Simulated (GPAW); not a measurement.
Records of electronic-structure calculations.

## Core-hole calculation of the O K edge in LiTi2O4 (Fd-3m)

It takes space group Fd-3m (No. 227, cubic). The conventional cell has a = 8.391 Å, b = 8.391 Å, c = 8.391 Å, α = 90.00°, β = 90.00°, γ = 90.00°. Nearest to Ti lie 6 O at 1.98 Å. Nearest to O lie 3 Ti at 1.98 Å and 1 Li at 2.03 Å. Li has 4 O at 2.03 Å nearest. Farther neighbours and most contacts between anions are not listed.

* method: X-ray absorption from dipole matrix elements to empty bands, plane-wave PAW LDA (and 1 further level or step)
* program: GPAW 26.7.0
* settings of one run: absorber element O, edge K, core hole XCH, cutoff 500 eV, 5×5×5 k-mesh, smearing width 0.1 eV, charge keyword -1 e, hole distance 5.933 Å, k mesh spectrum 6×6×6, empty bands 111, core width tabulated 0.1559 eV
* cost: 6 runs, 8.5 min in all on 4 MPI ranks of Arm Neoverse V2, shared host (the runs of this entry)
* notes: 1 further run of this session is left out of this account as redundant. The unit cell’s mesh shows no gap over 0.35 eV. That is right for a metallic compound; for a small-gap or correlated insulator it would be the fault of the functional or of the assumed magnetic order, and the hole would be screened too well. The holes are only 5.9 Å apart, so the shape is probably not converged with cell size; no larger cell was run here. The structure is a published determination, not relaxed.
* absorber and edge: O K, atom 5 of the ground-state input (counted from 1)
* surroundings: 3 Ti at 1.98 Å and 1 Li at 2.03 Å (distorted tetrahedral, site symmetry 3m)
* highest intensity below 16 eV: 3.3 eV above the zero, height 2.67
* photon energy of the zero, with the added terms: 526.1 eV (raw 534.9 eV; LDA puts this hole about 4 eV below PBE, itself good to a few eV)

The O K edge of atom 5, with 3 Ti at 1.98 Å and 1 Li at 2.03 Å (distorted tetrahedral, site symmetry 3m), has its highest intensity of the first 16 eV at 3.3 eV above the zero, near 529 eV in photon energy (LDA puts this hole about 4 eV below PBE, itself good to a few eV), 2.7 times the mean level of the first 20 eV (Gaussian full width 0.9 eV up to 4 eV, rising linearly to 3.5 eV at 25 eV). Changing the core hole from full to half alters the shape by 37 % r.m.s., so the choice matters here.

[Hosts, paths, dates, database ids (printed as entryN), source tags and the programs' standing remarks are cut or masked in the printed files.]

[Lists of maxima count a maximum above −3 eV only where it reaches 4 % of the highest in the window and stands out from its surroundings by 2 % of it (1.5 % where it reaches 55 %); shoulders and weaker maxima are passed over, and of the rest the first, up to two pre-edge ones and the few strongest are named.]
